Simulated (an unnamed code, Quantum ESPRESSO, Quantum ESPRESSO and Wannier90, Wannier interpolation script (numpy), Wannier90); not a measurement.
## Spin Hall response of Pt

Aim: the intrinsic spin Hall conductivity of Pt and its change with filling.

Calculated with Quantum ESPRESSO and Wannier90; PBE, plane waves, spinors with spin–orbit coupling; Wannier interpolation.

## (1) The starting structure

The structure is cubic, space group Fm-3m (No. 225). Conventional cell: a = 3.922 Å, b = 3.922 Å, c = 3.922 Å, α = 90.00°, β = 90.00°, γ = 90.00°. Nearest to Pt lie 12 Pt at 2.77 Å.

The cell is taken from the Crystallography Open Database. 

## (2) SCF on spinors

A spin Hall current needs spin–orbit coupling here, so the states are spinors from the start. The run fixes the density and the energy scale for the windows of the Wannier step.

scf.in reads:

```
&control
  calculation = 'scf', prefix = 'w', outdir = './tmp', pseudo_dir = './pseudo'
/
&system
  ibrav = 0, nat = 1, ntyp = 1
  ecutwfc = 71
  occupations = 'smearing', smearing = 'fd', degauss = 0.003675
  nbnd = 29
  noncolin = .true., lspinorb = .true.
/
&electrons
  conv_thr = 1e-09, mixing_beta = 0.4, mixing_mode = 'plain', electron_maxstep = 100
/
CELL_PARAMETERS angstrom
 0.00000000 1.96090000 1.96090000
 1.96090000 0.00000000 1.96090000
 1.96090000 1.96090000 0.00000000
ATOMIC_SPECIES
 Pt 1.0 Pt.upf
ATOMIC_POSITIONS crystal
 Pt 0.00000000 0.00000000 0.00000000
K_POINTS automatic
 9 9 9 0 0 0
```

Started as:

```bash
$ OMP_NUM_THREADS=1 mpirun -n 4 pw.x -nk 4 -in scf.in > scf.out
```

The log of the run:

```text
[excerpt: banner, timings and solver notes left out]
Program PWSCF v.7.5 starts
     bravais-lattice index     =            0
     lattice parameter (alat)  =       5.2405  a.u.
     unit-cell volume          =     101.7637 (a.u.)^3
     number of atoms/cell      =            1
     number of atomic types    =            1
     number of electrons       =        18.00
     number of Kohn-Sham states=           29
     kinetic-energy cutoff     =      71.0000  Ry
     charge density cutoff     =     284.0000  Ry
     scf convergence threshold =      1.0E-09
     mixing beta               =       0.4000
     number of iterations used =            8  plain     mixing
     Exchange-correlation= PBE
                           (   1   4   3   4   0   0   0)
     Non magnetic calculation with spin-orbit
     celldm(1)=   5.240459  celldm(2)=   0.000000  celldm(3)=   0.000000
     celldm(4)=   0.000000  celldm(5)=   0.000000  celldm(6)=   0.000000
     crystal axes: (cart. coord. in units of alat)
               a(1) = (   0.000000   0.707107   0.707107 )
               a(2) = (   0.707107   0.000000   0.707107 )
               a(3) = (   0.707107   0.707107   0.000000 )
     reciprocal axes: (cart. coord. in units 2 pi/alat)
               b(1) = ( -0.707107  0.707107  0.707107 )
               b(2) = (  0.707107 -0.707107  0.707107 )
               b(3) = (  0.707107  0.707107 -0.707107 )
     PseudoPot. # 1 for Pt read from file:
     ./pseudo/Pt.upf
     Pseudo is Norm-conserving + core correction, Zval = 18.0
     Generated using ONCVPSP code by D. R. Hamann
     atomic species   valence    mass     pseudopotential
     Pt               18.00     1.00000     Pt( 1.00)
     48 Sym. Ops., with inversion, found
   Cartesian axes
     site n.     atom                  positions (alat units)
         1        Pt     tau(   1) = (   0.0000000   0.0000000   0.0000000  )
     number of k points=    35  Fermi-Dirac smearing, width (Ry)=  0.0037
                       cart. coord. in units 2pi/alat
        k(    1) = (   0.0000000   0.0000000   0.0000000), wk =   0.0013717
        k(    2) = (   0.0785674   0.0785674  -0.0785674), wk =   0.0109739
        k(    3) = (   0.1571348   0.1571348  -0.1571348), wk =   0.0109739
        k(    4) = (   0.2357023   0.2357023  -0.2357023), wk =   0.0109739
        k(    5) = (   0.3142697   0.3142697  -0.3142697), wk =   0.0109739
        k(    6) = (   0.1571348   0.0000000  -0.0000000), wk =   0.0082305
        k(    7) = (   0.2357023   0.0785674  -0.0785674), wk =   0.0329218
        k(    8) = (   0.3142697   0.1571348  -0.1571348), wk =   0.0329218
[... cut ...]
    23.4313  23.4313  28.6212  28.6212  30.4259  30.4259  35.0942  35.0942
    38.4396  38.4396  44.0236  44.0236  48.9180
          k =-0.0000-0.3143 0.4714 (  1032 PWs)   bands (ev):
   -74.7208 -74.7208 -40.0274 -40.0274 -25.1942 -25.1942 -25.0058 -25.0058
    18.2428  18.2428  18.5507  18.5507  18.8060  18.8060  21.6287  21.6287
    22.7005  22.7005  26.5283  26.5283  33.3897  33.3897  35.1050  35.1050
    39.8286  39.8286  44.7817  44.7817  46.8762
          k =-0.0786-0.5500 0.7071 (  1037 PWs)   bands (ev):
   -74.7155 -74.7155 -40.0436 -40.0436 -25.2369 -25.2369 -25.0423 -25.0423
    16.9907  16.9907  17.3681  17.3681  21.3139  21.3139  22.9728  22.9728
    24.0002  24.0002  27.0942  27.0942  32.2784  32.2784  34.6332  34.6332
    36.2151  36.2151  45.5992  45.5992  46.6253
          k =-0.0000-0.4714 0.6285 (  1022 PWs)   bands (ev):
   -74.7145 -74.7145 -40.0458 -40.0458 -25.2258 -25.2258 -25.0674 -25.0674
    17.3917  17.3917  17.9438  17.9438  20.3898  20.3898  22.2450  22.2450
    23.9578  23.9578  29.6783  29.6783  30.4554  30.4554  33.6124  33.6124
    36.5976  36.5976  45.5069  45.5069  49.4217
          k =-0.0786-0.3928 0.7071 (  1033 PWs)   bands (ev):
   -74.7150 -74.7150 -40.0448 -40.0448 -25.2109 -25.2109 -25.0773 -25.0773
    17.8753  17.8753  18.5177  18.5177  19.2476  19.2476  21.8513  21.8513
    23.9264  23.9264  29.2523  29.2523  31.9295  31.9295  33.0580  33.0580
    36.3909  36.3909  47.1984  47.1984  47.5278
     the Fermi energy is    23.6483 ev
!    total energy              =    -261.62955407 Ry
     estimated scf accuracy    <          1.2E-11 Ry
     smearing contrib. (-TS)   =      -0.00080940 Ry
     internal energy E=F+TS    =    -261.62874467 Ry
     The total energy is F=E-TS. E is the sum of the following terms:
     one-electron contribution =     -51.50078230 Ry
     hartree contribution      =      38.03059165 Ry
     xc contribution           =     -47.71736222 Ry
     ewald contribution        =    -200.44119181 Ry
     convergence has been achieved in   8 iterations
     XML data file, charge density, pseudopotentials, collected wavefunctions
     Called by init_run:
     Called by electrons:
     Called by c_bands:
     Called by *egterg:
     Called by h_psi:
                                        0.00s GPU  (     305 calls)
     General routines
     Parallel routines
=------------------------------------------------------------------------------=
   JOB DONE.
=------------------------------------------------------------------------------=
=------------------------------------------------------------------------------=
   JOB DONE.
=------------------------------------------------------------------------------=
```

Run time: 11 s. Hardware: 4 MPI ranks of Arm Neoverse V1, shared host.

Read from the output:

| Property | Result |
| --- | --- |
| Fermi energy | 23.65 eV |

The run, held to time reversal, converged; its Fermi energy lies at 23.65 eV on this program's zero.

## (3) Reference path

A path that lies mostly off the mesh serves as the test of the interpolation.

bands.in reads:

```
&control
  calculation = 'bands', prefix = 'w', outdir = './tmp', pseudo_dir = './pseudo', verbosity = 'low'
/
&system
  ibrav = 0, nat = 1, ntyp = 1
  ecutwfc = 71
  occupations = 'smearing', smearing = 'fd', degauss = 0.003675
  nbnd = 29
  noncolin = .true., lspinorb = .true.
/
&electrons
  conv_thr = 1e-09, mixing_beta = 0.4, mixing_mode = 'plain', electron_maxstep = 100, diago_full_acc = .true.
/
CELL_PARAMETERS angstrom
 0.00000000 1.96090000 1.96090000
 1.96090000 0.00000000 1.96090000
 1.96090000 1.96090000 0.00000000
ATOMIC_SPECIES
 Pt 1.0 Pt.upf
ATOMIC_POSITIONS crystal
 Pt 0.00000000 0.00000000 0.00000000
K_POINTS crystal_b
6
 0.00000000 0.00000000 0.00000000 10
 0.50000000 0.00000000 0.50000000 10
 0.62500000 0.25000000 0.62500000 10
 0.37500000 0.37500000 0.75000000 10
 0.00000000 0.00000000 0.00000000 10
 0.50000000 0.50000000 0.50000000 10
```

Started as:

```bash
$ OMP_NUM_THREADS=1 mpirun -n 4 pw.x -nk 4 -in bands.in > bands.out
```

The log of the run:

```text
[excerpt: banner, timings and solver notes left out]
[banner, memory and clock lines left out]
     bravais-lattice index     =            0
     lattice parameter (alat)  =       5.2405  a.u.
     unit-cell volume          =     101.7637 (a.u.)^3
     number of atoms/cell      =            1
     number of atomic types    =            1
     number of electrons       =        18.00
     number of Kohn-Sham states=           29
     kinetic-energy cutoff     =      71.0000  Ry
     charge density cutoff     =     284.0000  Ry
     Exchange-correlation= PBE
[...]
23.3482  23.3482  23.9296  23.9296  30.1120  30.1120  37.8634  37.8634
    42.0143  42.0143  43.3536  43.3536  51.2056
          k = 0.3536 0.3536 0.3536 (  1056 PWs)   bands (ev):
   -74.7256 -74.7256 -40.0146 -40.0146 -25.2410 -25.2410 -24.8869 -24.8869
    16.2213  16.2213  19.1885  19.1885  20.1902  20.1902  22.9791  22.9791
    23.3682  23.3682  24.0214  24.0214  29.5376  29.5376  37.7526  37.7526
    41.7777  41.7777  43.1145  43.1145  51.4861
     XML data file, pseudopotentials, collected wavefunctions
                                        0.00s GPU  (     396 calls)
                                        0.00s GPU  (     396 calls)
```

The job ended after 10 s (4 MPI ranks).

## (4) States on the Wannier mesh

This interface needs every point of a uniform mesh, without symmetry, and many empty states for the outer window.

nscf.in reads:

```
&control
  calculation = 'nscf', prefix = 'w', outdir = './tmp', pseudo_dir = './pseudo', verbosity = 'low'
/
&system
  ibrav = 0, nat = 1, ntyp = 1
  ecutwfc = 71
  occupations = 'smearing', smearing = 'fd', degauss = 0.003675
  nbnd = 46
  noncolin = .true., lspinorb = .true.
  nosym = .true., noinv = .true.
/
&electrons
  conv_thr = 1e-09, mixing_beta = 0.4, mixing_mode = 'plain', electron_maxstep = 100, diago_full_acc = .true.
/
CELL_PARAMETERS angstrom
 0.00000000 1.96090000 1.96090000
 1.96090000 0.00000000 1.96090000
 1.96090000 1.96090000 0.00000000
ATOMIC_SPECIES
 Pt 1.0 Pt.upf
ATOMIC_POSITIONS crystal
 Pt 0.00000000 0.00000000 0.00000000
K_POINTS crystal
216
 0.0000000000 0.0000000000 0.0000000000 0.00462963
 0.0000000000 0.0000000000 0.1666666667 0.00462963
 0.0000000000 0.0000000000 0.3333333333 0.00462963
 ... (the rest of the uniform mesh)
```

Started as:

```bash
$ OMP_NUM_THREADS=1 mpirun -n 4 pw.x -nk 4 -in nscf.in > nscf.out
```

The log of the run:

```text
[excerpt: banner, timings and solver notes left out]
[banner, memory and clock lines left out]
     bravais-lattice index     =            0
     lattice parameter (alat)  =       5.2405  a.u.
     unit-cell volume          =     101.7637 (a.u.)^3
     number of atoms/cell      =            1
     number of atomic types    =            1
     number of electrons       =        18.00
     number of Kohn-Sham states=           46
     kinetic-energy cutoff     =      71.0000  Ry
     charge density cutoff     =     284.0000  Ry
[...]
Dense  grid:     8291 G-vectors     FFT dimensions: (  30,  30,  30)
     The potential is recalculated from file :
     ./tmp/w.save/charge-density
     Starting wfcs are   20 randomized atomic wfcs +   26 random wfcs
     Band Structure Calculation
     End of band structure calculation
     Number of k-points >= 100: set verbosity='high' to print the bands.
     the Fermi energy is    23.6476 ev
     (compare with:    23.6483 eV, computed in scf)
     XML data file, pseudopotentials, collected wavefunctions
                                        0.00s GPU  (    1792 calls)
                                        0.00s GPU  (    1792 calls)
```

Run time: 77 s. Hardware: 4 MPI ranks; 5.1 min of CPU time.

## (5) The interface to Wannier90

Overlaps between neighbouring points give spreads and the position operator; the spin matrices serve the spin current.

pw2wan.in reads:

```
&inputpp
  outdir = './tmp', prefix = 'w', seedname = 'w'
  write_mmn = .true., write_amn = .true., write_spn = .true., spn_formatted = .true.
/
```

Started as:

```bash
$ OMP_NUM_THREADS=1 mpirun -n 4 pw2wannier90.x -in pw2wan.in > pw2wannier90.out
```

The log of the run:

```text
[excerpt: banner, timings and solver notes left out]
[banner, memory and clock lines left out]
     Reading nscf_save data
     ./tmp/w.save/
     IMPORTANT: XC functional enforced from input :
     Exchange-correlation= PBE
                           (   1   4   3   4   0   0   0)
     Any further DFT definition will be discarded
     Please, verify this is what you really want
     Reading collected, re-writing distributed wavefunctions
      Spin CASE ( non-collinear )
  Wannier mode is: standalone
  -----------------
  *** Reading nnkp
  -----------------
[...]
0.000000    0.000000    0.000000  1  1  1    1.000000
[... cut ...]
  *** Compute  A projections
  Number of local k points =      216
  AMN calculated
  ---------------
  *** Compute  M
  ---------------
  Number of local k points =      216
  MMN calculated
  ------------------
  *** Compute  Spin
  ------------------
  Number of local k points =      216
  SPIN calculated
  *** Orbital terms are not computed
  *** SHC terms are not computed
  ----------------
  *** Write bands
  ----------------
  *** Plot info is not printed
  *** Parity info is not printed
  ------------
  *** Stop pp
  ------------
     Internal routines:
     Internal routines:
```

Elapsed: 22 s, on 4 MPI ranks.

## (6) Wannier90

The subspace is chosen for smoothness across the zone with the frozen states kept; with no localisation steps the functions are the projections of the trial orbitals on that subspace.

w.win reads:

```
num_wann = 18
num_bands = 38
exclude_bands = 1-8
dis_win_max = 64.78
dis_froz_max = 26.65
dis_num_iter = 40
dis_conv_tol = 1e-7
dis_mix_ratio = 0.8
num_iter = 0
conv_tol = 1e-6
conv_window = 4
num_print_cycles = 50
guiding_centres = true
spinors = true
spn_formatted = true
write_u_matrices = true
begin projections
f=0.000000,0.000000,0.000000:s;p;d
end projections
begin unit_cell_cart
ang
 0.00000000 1.96090000 1.96090000
 1.96090000 0.00000000 1.96090000
 1.96090000 1.96090000 0.00000000
end unit_cell_cart
begin atoms_frac
Pt 0.00000000 0.00000000 0.00000000
end atoms_frac
mp_grid = 6 6 6
begin kpoints
 0.0000000000 0.0000000000 0.0000000000
 0.0000000000 0.0000000000 0.1666666667
 0.0000000000 0.0000000000 0.3333333333
 ... (the rest of the uniform mesh)
end kpoints
```

Started as:

```bash
$ OMP_NUM_THREADS=1 mpirun -n 4 wannier90.x w > wannier90.out
```

The log of the run:

```text
[excerpt: banners, tables of k-points and intermediate centres left out]
                                    SYSTEM
                                    ------
                              Lattice Vectors (Ang)
                    a_1     0.000000   1.960900   1.960900
                    a_2     1.960900   0.000000   1.960900
                    a_3     1.960900   1.960900   0.000000
                   Unit Cell Volume:      15.07983  (Ang^3)
                        Reciprocal-Space Vectors (Ang^-1)
                    b_1    -1.602118   1.602118   1.602118
                    b_2     1.602118  -1.602118   1.602118
                    b_3     1.602118   1.602118  -1.602118
 *----------------------------------------------------------------------------*
 |   Site       Fractional Coordinate          Cartesian Coordinate (Ang)     |
 +----------------------------------------------------------------------------+
 | pt   1   0.00000   0.00000   0.00000   |    0.00000   0.00000   0.00000    |
 *----------------------------------------------------------------------------*
                                ------------
                                K-POINT GRID
                                ------------
[... cut ...]
 Final State
  WF centre and spread    1  (  0.000000, -0.000000, -0.000000 )     1.85381468
  WF centre and spread    2  (  0.000000,  0.000000, -0.000000 )     1.85381468
  WF centre and spread    3  ( -0.000000, -0.000000,  0.000000 )     2.05722227
  WF centre and spread    4  ( -0.000000,  0.000000, -0.000000 )     2.05722227
  WF centre and spread    5  (  0.000000, -0.000000, -0.000000 )     2.05727274
  WF centre and spread    6  (  0.000000, -0.000000, -0.000000 )     2.05727274
  WF centre and spread    7  (  0.000000,  0.000000, -0.000000 )     2.05727273
  WF centre and spread    8  ( -0.000000, -0.000000, -0.000000 )     2.05727273
  WF centre and spread    9  ( -0.000000,  0.000000, -0.000000 )     0.83671924
  WF centre and spread   10  ( -0.000000,  0.000000,  0.000000 )     0.83671924
  WF centre and spread   11  ( -0.000000, -0.000000,  0.000000 )     0.81177192
  WF centre and spread   12  (  0.000000,  0.000000,  0.000000 )     0.81177192
  WF centre and spread   13  (  0.000000, -0.000000,  0.000000 )     0.81177192
  WF centre and spread   14  (  0.000000,  0.000000, -0.000000 )     0.81177192
  WF centre and spread   15  (  0.000000,  0.000000, -0.000000 )     0.83671980
  WF centre and spread   16  (  0.000000,  0.000000, -0.000000 )     0.83671980
  WF centre and spread   17  (  0.000000, -0.000000,  0.000000 )     0.81177206
  WF centre and spread   18  (  0.000000, -0.000000,  0.000000 )     0.81177206
  Sum of centres and spreads ( -0.000000, -0.000000, -0.000000 )    24.26867472
         Spreads (Ang^2)       Omega I      =    14.100802512
        ================       Omega D      =     0.001518904
                               Omega OD     =    10.166353305
    Final Spread (Ang^2)       Omega Total  =    24.268674720
 Writing checkpoint file w.chk... done
 *---------------------------------------------------------------------------*
 |                               PLOTTING                                    |
 *---------------------------------------------------------------------------*
 *===========================================================================*
 *===========================================================================*
 All done: wannier90 exiting
```

Wannier90's subspace iteration was stopped at its cap, which is common practice; the check of the interpolation is the first test of the model.

Read from the output:

```
gauge-invariant spread : 14.10 Å²
diagonal spread        : 0.001519 Å²
off-diagonal spread    : 10.17 Å²
total spread           : 24.27 Å²
```

(Part 1 of 3 ends here.)

[Logs and program files are shortened in this print: banners, set-up blocks, solver, clock and traceback lines can be left out without a mark of their own.]

[Logs are printed without paths, hosts, clocks, repeated set-up lines and the standing remarks that a program may print on its own settings, such as how far it seeks lower states.]

[Hosts, paths, dates, database ids (printed as entryN), source tags and the programs' standing remarks are cut or masked in the printed files.]

[Where a cell is said to come from a database of computed structures, the database is the Materials Project.]

[Lattice constants of own cells that a recipe calls measured were typed without a cited source.]
